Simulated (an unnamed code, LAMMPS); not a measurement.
## Li+ BF4- in tetrahydrofuran and fluoroethylene carbonate at 300 K (159 atoms): cheaper and dearer calculations compared

One fixed geometry of Li+ BF4- in tetrahydrofuran and fluoroethylene carbonate at 300 K (159 atoms) is solved on a ladder of settings. A setting counts as converged where the r.m.s. difference of forces stays under 1 % of the r.m.s. force.

Main program and level: unnamed code; Kohn-Sham DFT, PBE+D3(BJ), PAW (set soft_2), plane waves.

Report form: the programs' logs are mostly left out.

### Step 1. The structure

The cell holds 159 atoms: 41 C, 26 O, 61 H, 23 F, 4 B and 4 Li. Its edges and angles: a = 12.315 Å, b = 12.315 Å, c = 12.315 Å, α = 90.0°, β = 90.0°, γ = 90.0°. 5 tetrahydrofuran, 7 fluoroethylene carbonate, 4 Li+, 4 BF4- placed at random, at 1.31 g/cm³; overlaps pushed apart, then 10 ps at 550 K with stiff harmonic cages for PF6 and BF4 with UFF radii; Joung-Cheatham ions (J. Phys. Chem. B 112, 9020 (2008)); MMFF94 bonds, angles, torsions, charges and radii (Halgren, J. Comput. Chem. 17, 490 (1996)) in harmonic and 12-6 forms; charges of ions scaled by 0.8. Snapshot after 30 ps at 300 K and fixed volume.

What the set-up can't give: The network of contacts between molecules at the start is that of the classical potential that made the cell, and needn't be the one that DFT or experiment would give. The density was typed from a rule of thumb and may lie off the real one at this temperature. Sampling is at Γ alone, for a cell whose shortest periodic width is 12 Å.

### Step 2. Making the structure

A classical potential makes the cell.

This step: classical MD, stiff harmonic cages for PF6 and BF4 with UFF radii; Joung-Cheatham ions (J. Phys. Chem. B 112, 9020 (2008)); MMFF94 bonds, angles, torsions, charges and radii (Halgren, J. Comput. Chem. 17, 490 (1996)) in harmonic and 12-6 forms; charges of ions scaled by 0.8 (LAMMPS 22 Jul 2025 - Update 4).

The input, in.lmp:

```
# Li+ BF4- in tetrahydrofuran and fluoroethylene carbonate
units real
atom_style full
boundary p p p
bond_style harmonic
angle_style harmonic
dihedral_style opls
improper_style harmonic
special_bonds lj 0 0 0.5 coul 0 0 0.75
read_data data.lmp
neigh_modify delay 0 every 1 check yes one 4000
comm_modify cutoff 12.0
timestep 0.5
thermo_style custom step time temp pe press density
thermo_modify norm yes
# push overlapping molecules apart
pair_style soft 2.6
pair_coeff * * 0.0
variable a equal ramp(1,60)
fix ad all adapt 1 pair soft a * * v_a
velocity all create 550 449285 mom yes dist gaussian
fix lim all nve/limit 0.03
fix lan all langevin 550 550 50 449286 zero yes
thermo 1000
run 3000 post no
unfix ad
pair_style lj/cut/coul/long 9.0
pair_modify mix arithmetic tail yes
pair_coeff 1 1 0.0678 3.3680   # C
pair_coeff 2 2 0.0763 3.0430   # O
pair_coeff 3 3 0.0216 2.5400   # H
pair_coeff 4 4 0.0801 2.5590   # F
pair_coeff 5 5 0.0678 3.4070   # C
pair_coeff 6 6 0.0763 2.9870   # O
# [... 21 lines left out ...]
compute msd all msd com yes
thermo 7500
fix md all nvt temp 300 300 100
run 30000 post no
print "== T300: mean square displacement over the hold $(c_msd[4]:%.2f) A^2"
unfix md
uncompute msd
write_dump all custom T300.dump id type xs ys zs modify sort id
```

Run with:

```console
$ lmp -in in.lmp -log none -nocite
```

The input also reads data.lmp (atoms, bonds and types; not printed here).

### Step 3. Plane-wave single point

The first run fixes the reference, at a cutoff of 420 eV.

The input, input.yaml:

```yaml
crystal:
  lattice:
    - [12.31489, 0.0, 0.0]
    - [0.0, 12.31489, 0.0]
    - [0.0, 0.0, 12.31489]
  atoms:
    - { symbol: C, position: [0.1384, 0.35583, 0.03106] }
    - { symbol: C, position: [0.06818, 0.25791, 0.01921] }
    - { symbol: C, position: [0.14107, 0.16271, 0.03277] }
    - { symbol: O, position: [0.24964, 0.19877, 0.01405] }
    - { symbol: C, position: [0.25125, 0.31388, 0.9945] }
    - { symbol: H, position: [0.14212, 0.38526, 0.11594] }
    - { symbol: H, position: [0.11626, 0.42517, 0.98016] }
    - { symbol: H, position: [0.02967, 0.25549, 0.9385] }
    - { symbol: H, position: [0.0017, 0.2517, 0.08138] }
    - { symbol: H, position: [0.13854, 0.12932, 0.11293] }
    - { symbol: H, position: [0.12421, 0.09762, 0.97565] }
    - { symbol: H, position: [0.31984, 0.35173, 0.04332] }
    - { symbol: H, position: [0.26523, 0.32698, 0.90924] }
    - { symbol: C, position: [0.22417, 0.71736, 0.42602] }
    - { symbol: C, position: [0.24816, 0.77275, 0.31797] }
    - { symbol: C, position: [0.31516, 0.68995, 0.2633] }
    - { symbol: O, position: [0.3882, 0.65129, 0.34344] }
    - { symbol: C, position: [0.32786, 0.65239, 0.4395] }
    - { symbol: H, position: [0.15722, 0.66234, 0.42763] }
    - { symbol: H, position: [0.21468, 0.76111, 0.49586] }
    - { symbol: H, position: [0.2944, 0.8469, 0.33049] }
    - { symbol: H, position: [0.17588, 0.79372, 0.27336] }
    - { symbol: H, position: [0.2664, 0.62072, 0.23308] }
    - { symbol: H, position: [0.36044, 0.72359, 0.20069] }
    - { symbol: H, position: [0.30458, 0.56756, 0.45638] }
    - { symbol: H, position: [0.3872, 0.67226, 0.50545] }
    - { symbol: C, position: [0.80964, 0.16258, 0.29757] }
    - { symbol: C, position: [0.90149, 0.08188, 0.2812] }
    - { symbol: C, position: [0.93601, 0.05364, 0.39374] }
    - { symbol: O, position: [0.84813, 0.0765, 0.46596] }
    - { symbol: C, position: [0.76118, 0.11868, 0.39854] }
    - { symbol: H, position: [0.76227, 0.16806, 0.22579] }
    [... 121 atom lines left out ...]
    - { symbol: F, position: [0.55329, 0.51197, 0.25088] }
    - { symbol: F, position: [0.66047, 0.38269, 0.28555] }
    - { symbol: Li, position: [0.55575, 0.66604, 0.35411] }
    - { symbol: Li, position: [0.8163, 0.99398, 0.58873] }
    - { symbol: Li, position: [0.59691, 0.37818, 0.11605] }
    - { symbol: Li, position: [0.36189, 0.12013, 0.9492] }
kpoints:
  mp_grid: { grid: [1, 1, 1] }
hamiltonian:
  xc: pbe
  dispersion: d3bj
scf:
  occupations: { method: fixed }
output:
  forces: true
  stress: true
  populations: true
  dos:
    method: { smearing: { sigma: 0.15 } }
    de: 0.1
    projected: { site_lists: { B: [B], C: [C], F: [F], H: [H], Li: [Li] } }
  eigenvalues: true
  write_density: true
  write_potential: true
  volumetric_format: npy
  elf: true
```

Run with:

```console
$ dft run input.yaml --threads 8 --pin off --max-ram 15872MiB --backend cpu --events-out ev --progress --plain --runs-dir out
```

It took 21 s on 8 threads of Intel Xeon Platinum 8259CL at 2.50GHz (Skylake/Cascade Lake), shared host; peak memory 2.8 GiB.

The program notes that the exchange-correlation potential is rough where the density is thin.

The run gave:

| Item | Value |
| --- | --- |
| free energy | -46060.1812 eV |
| free energy per atom | -289.6867 eV/atom |
| SCF cycles | 11 |
| pressure | 2.463 GPa |
| r.m.s. force component | 0.9724 eV/Å |
| longest force | 4.048 eV/Å |
| Fermi energy | -0.4344 eV |
| gap (highest filled to lowest empty level) | 3.901 eV |
| spilling of the projection | 0.01141 |

The r.m.s. force component of 0.97 eV/Å and the pressure of 2.5 GPa set the scale for the differences below.

### Step 4. Accuracy high

The program's preset is set to high. The cutoff stays at 420 eV, so this doesn't test the plane-wave basis.

input.yaml, the sections that differ from step 3:

```yaml
output:
  forces: true
  stress: true
  populations: true
  dos:
    method: { smearing: { sigma: 0.1 } }
    de: 0.1
    projected: { site_lists: { B: [B], C: [C], F: [F], H: [H], Li: [Li] } }
  eigenvalues: true
accuracy: high
# crystal, kpoints, hamiltonian, scf: as in step 3
```

Elapsed: 24 s, on 8 threads; peak memory 2.8 GiB; 2.8 min of CPU time.

Forces differ from the reference by 0.011 meV/Å r.m.s., 0.0011 % of their size, well within a tolerance of 1 %.

### Step 5. Cutoff 500 eV

The basis is enlarged, to see how much basis error the reference still holds. It goes from 420 to 500 eV.

input.yaml, the sections that differ from step 4:

```yaml
output:
  forces: true
  stress: true
  populations: intrinsic
  dos:
    method: { smearing: { sigma: 0.15 } }
    de: 0.1
    projected: { site_lists: { B: [B], C: [C], F: [F], H: [H], Li: [Li] } }
  eigenvalues: true
basis:
  ecutwfc: "500 eV"
# crystal, kpoints, hamiltonian, scf: as in step 4
# accuracy: removed
```

The job ended after 24 s (8 threads; peak memory 3.3 GiB).

Forces differ from the reference by 4.6 meV/Å r.m.s., 0.47 % of their size, within a tolerance of 1 %; the energy by -3.3 meV/atom.

### Step 6. Functional PBEsol+D3(BJ)

PBEsol restores the gradient expansion of exchange for slowly varying densities and usually gives shorter bonds in solids than PBE. Besides, the parameters of the dispersion term change with the functional.

This step: Kohn-Sham DFT, PBEsol+D3(BJ), PAW (set soft_2), plane waves (unnamed code).

input.yaml, the sections that differ from step 5:

```yaml
hamiltonian:
  xc: pbesol
  dispersion: d3bj
output:
  forces: true
  stress: true
  populations: true
  dos:
    method: { smearing: { sigma: 0.1 } }
    de: 0.1
    projected: { site_lists: { B: [B], C: [C], F: [F], H: [H], Li: [Li] } }
  eigenvalues: true
# crystal, kpoints, scf: as in step 5
# basis: removed
```

Elapsed: 19 s, on 8 threads; peak memory 2.8 GiB.

Forces differ from the reference by 158 meV/Å r.m.s., 16 % of their size; the pressure by -1.00 GPa and the gap by -0.069 eV.

### Step 7. Support functions high

The cell is solved in localised support functions.

This step: Kohn-Sham DFT, PBE+D3(BJ), PAW (set soft_2), localised support functions (high) (unnamed code).

input.yaml, the sections that differ from step 6:

```yaml
hamiltonian:
  xc: pbe
  dispersion: d3bj
scf:
  occupations: { method: fixed }
  eigensolver: { kind: { support_functions: { accuracy: high } } }
  max_iter: 150
output:
  forces: true
  stress: true
  populations: true
  dos:
    method: { smearing: { sigma: 0.08 } }
    de: 0.1
    projected: { site_lists: { B: [B], C: [C], F: [F], H: [H], Li: [Li] } }
  eigenvalues: true
# crystal, kpoints: as in step 6
```

Elapsed: 8.1 s, on 8 threads; peak memory 1 GiB.

The run ended with an error.

The program's message: “Error: memory limit exceeded: the `scf loop` phase needs 19.37 GiB against the run's memory maximum of 15.50 GiB; largest carriers: support functions 13.12 GiB, kept support functions 2.46 GiB, densit …”

The refusal is over memory: the job needs 19.37 GiB where 15.50 GiB were allowed.

### Step 8. Support functions high

After the refusal for memory the run is tried again with basis.xc_grid typed, in the hope of saving memory. Against the reference, the basis becomes support functions and the exchange-correlation grid changes.

Changes to input.yaml since step 7:

```diff
@@ -25 +25,3 @@
   eigenvalues: true
+basis:
+  xc_grid: 1
```

Elapsed: 8.2 s, on 8 threads; peak memory 1.1 GiB.

The run ended with an error.

The program's message: “Error: memory limit exceeded: the `scf loop` phase needs 19.27 GiB against the run's memory maximum of 15.50 GiB; largest carriers: support functions 13.12 GiB, kept support functions 2.46 GiB, densit …”

The refusal is over memory: the job needs 19.27 GiB where 15.50 GiB were allowed.

### Step 9. Dispersion off

The dispersion term is taken out, to show its share in the forces. Such a term doesn't depend on the density, so the levels stay.

This step: Kohn-Sham DFT, PBE, PAW (set soft_2), plane waves (unnamed code).

input.yaml, the sections that differ from step 8:

```yaml
hamiltonian:
  xc: pbe
scf:
  occupations: { method: fixed }
# crystal, kpoints, output: as in step 8
# basis: removed
```

Wall time 20 s (8 threads); peak memory 2.8 GiB; 2.3 min of CPU time.

Forces differ from the reference by 11 meV/Å r.m.s., 1.1 % of their size; the pressure by +0.61 GPa.

### Step 10. Own harder PAW set (1050 eV)

Another set of potentials is tried, to see how much of the result hangs on them. Both sets freeze the same number of core electrons. Besides, the cutoff goes from 420 to 1050 eV.

This step: Kohn-Sham DFT, PBE+D3(BJ), PAW (dft set), plane waves (unnamed code).

Changes to input.yaml since step 9:

```diff
@@ -11,2 +11,4 @@
   xc: pbe
+  dispersion: d3bj
+  pseudopotentials: { kind: paw, source: dft }
 scf:
@@ -18,3 +20,3 @@
   dos:
-    method: { smearing: { sigma: 0.08 } }
+    method: { smearing: { sigma: 0.1 } }
     de: 0.1
```

Wall time 1.8 min (8 threads); peak memory 9.7 GiB.

Keys that differ from the reference: hamiltonian.pseudopotentials.kind = "paw" and hamiltonian.pseudopotentials.source = "dft".

Forces differ from the reference by 12 meV/Å r.m.s., 1.3 % of their size; the pressure by +0.037 GPa and the gap by +0.0083 eV. It took 1.8 min and 17 cycles; the reference's time can't be set against it, since the two runs asked for unlike analyses.

### Step 11. Changed: scf.algorithm = "density_mixing"

Changed here: scf.algorithm = "density_mixing".

This step: Kohn-Sham DFT, PBE+D3(BJ), PAW (set soft_2), plane waves (unnamed code).

Changes to input.yaml since step 10:

```diff
@@ -12,5 +12,5 @@
   dispersion: d3bj
-  pseudopotentials: { kind: paw, source: dft }
 scf:
   occupations: { method: fixed }
+  algorithm: density_mixing
 output:
```

It took 19 s on 8 threads; peak memory 2.8 GiB.

Forces differ from the reference by 0 meV/Å r.m.s., 0 % of their size. The change had no effect here: energy, forces and cycles are those of the reference.

Runs without a result: support functions high (refused); support functions high (refused).

### Step 12. Cost against change

Differences are against the plane-wave reference (Kohn-Sham DFT, PBE+D3(BJ), PAW (set soft_2), plane waves), whose r.m.s. force component is 0.972 eV/Å. Energies are set beside the reference only for runs with its functional, potentials and electron count. The program adds a Pulay correction for the finite basis to its stress, so pressure follows the cutoff otherwise than in a code without one. Times are for 8 threads of Intel Xeon Platinum 8259CL at 2.50GHz (Skylake/Cascade Lake), shared host. The reference's time includes ELF and grids, which some other runs skip.

```tsv
run	Δ force, r.m.s. (meV/Å)	share of r.m.s. force (%)	Δ energy (meV/atom)	Δ pressure (GPa)	Δ gap (eV)	cycles	time	host memory (GiB)
reference	-	-	-	-	-	11	21 s	2.8
accuracy high	0.011	0.0011	0	0	0	13	24 s	2.8
cutoff 500 eV	4.59	0.472	-3.27	-0.0033	7.0e-4	11	24 s	3.3
functional PBEsol+D3(BJ)	158	16.3	-	-0.997	-0.0687	11	19 s	2.8
dispersion off	11.1	1.14	-	0.608	0	11	20 s	2.8
own harder PAW set (1050 eV)	12.2	1.26	-	0.037	0.0083	17	1.8 min	9.7
scf.algorithm = "density_mixing"	0	0	0	0	0	11	19 s	2.8
```

(Continued in part 2 of 2.)

[Logs are printed without paths, hosts, clocks, repeated set-up lines and the standing remarks that a program may print on its own settings, such as how far it seeks lower states.]

[Hosts, paths, dates, database ids (printed as entryN), source tags and the programs' standing remarks are cut or masked in the printed files.]

[The MMFF94 radii named for the starting cell were scaled by 0.96; in molecules described by MMFF94, hydrogen bound to N, O or S took a small fixed 12-6 site in their place.]
